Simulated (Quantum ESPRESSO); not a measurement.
# Calculated records

## SrO (Fm-3m): zone-centre phonons

It takes space group Fm-3m (No. 225, cubic). Conventional cell: a = 5.196 Å, b = 5.196 Å, c = 5.196 Å, α = 90.00°, β = 90.00°, γ = 90.00°. Nearest to Sr lie 6 O at 2.60 Å. Nearest to O lie 6 Sr at 2.60 Å. Farther neighbours and most contacts between anions are not listed.

| Property | Result |
| --- | --- |
| method | DFT PBE, scalar-relativistic, plane waves, GBRV ultrasoft pseudopotentials |
| program | Quantum ESPRESSO 7.5 |
| settings of one run | cutoff 55 Ry, 8×8×8 k-mesh, fixed occupations, response threshold 1.00e-18, field response on, q point (0, 0, 0) |
| notes | The database entry behind the starting cell differs from later determinations by our own check (about 0.5 % short). These are harmonic frequencies at zero temperature: anharmonic shifts and linewidths and thermal expansion are left out. |
| space group after relaxation | Fm-3m |
| volume per atom | 17.5 Å³ |
| gap on the k-mesh | 3.33 eV |
| highest optical zone-centre mode (no LO-TO term) | 189.9 cm⁻¹ |
| highest mode moved by the LO-TO term | 446.0 cm⁻¹ |
| mean high-frequency dielectric constant | 3.78 |
| largest Born charge in size (third of the trace) | 2.44 e |
| mean static dielectric constant | 20.8 |
| imaginary optical modes at the zone centre (no q mesh in this session) | none |

At the PBE level the optical modes of SrO (Fm-3m) at the zone centre (no LO-TO term) lie at 190 cm⁻¹. Along the directions run, the highest mode that the macroscopic field moves lies at 446 cm⁻¹.

Wall times in the study that this comes from, which may hold more runs than are used here (PBE, SrO, 2 atoms), on shared hosts:

| program | run | k-mesh | cutoff | hardware | runs | wall time |
| --- | --- | --- | --- | --- | --- | --- |
| Quantum ESPRESSO's pw.x | SCF | 6×6×6 | 55 Ry | 4 MPI ranks of Arm Neoverse V1 | 1 | 4.9 s |
| Quantum ESPRESSO's pw.x | cell relaxation | 8×8×8 | 66 Ry | 4 MPI ranks of Arm Neoverse V1 | 1 | 39 s |
| Quantum ESPRESSO's pw.x | SCF | 8×8×8 | 55 Ry | 4 MPI ranks of Arm Neoverse V1 | 6 | 7.9 to 28 s each |
| Quantum ESPRESSO's ph.x | phonons by linear response | 8×8×8 | 55 Ry | 4 MPI ranks of Arm Neoverse V1 | 5 | 86 to 98 s each |
| Quantum ESPRESSO's dynmat.x | zone-centre modes, IR and Raman | 8×8×8 | 55 Ry | 1 thread of Arm Neoverse V1 | 2 | 0.46 to 0.47 s each |

Each time is that of one step. Some steps read the files of earlier runs, which need not all be listed here.

[Hosts, paths, dates, database ids (printed as entryN), source tags and the programs' standing remarks are cut or masked in the printed files.]
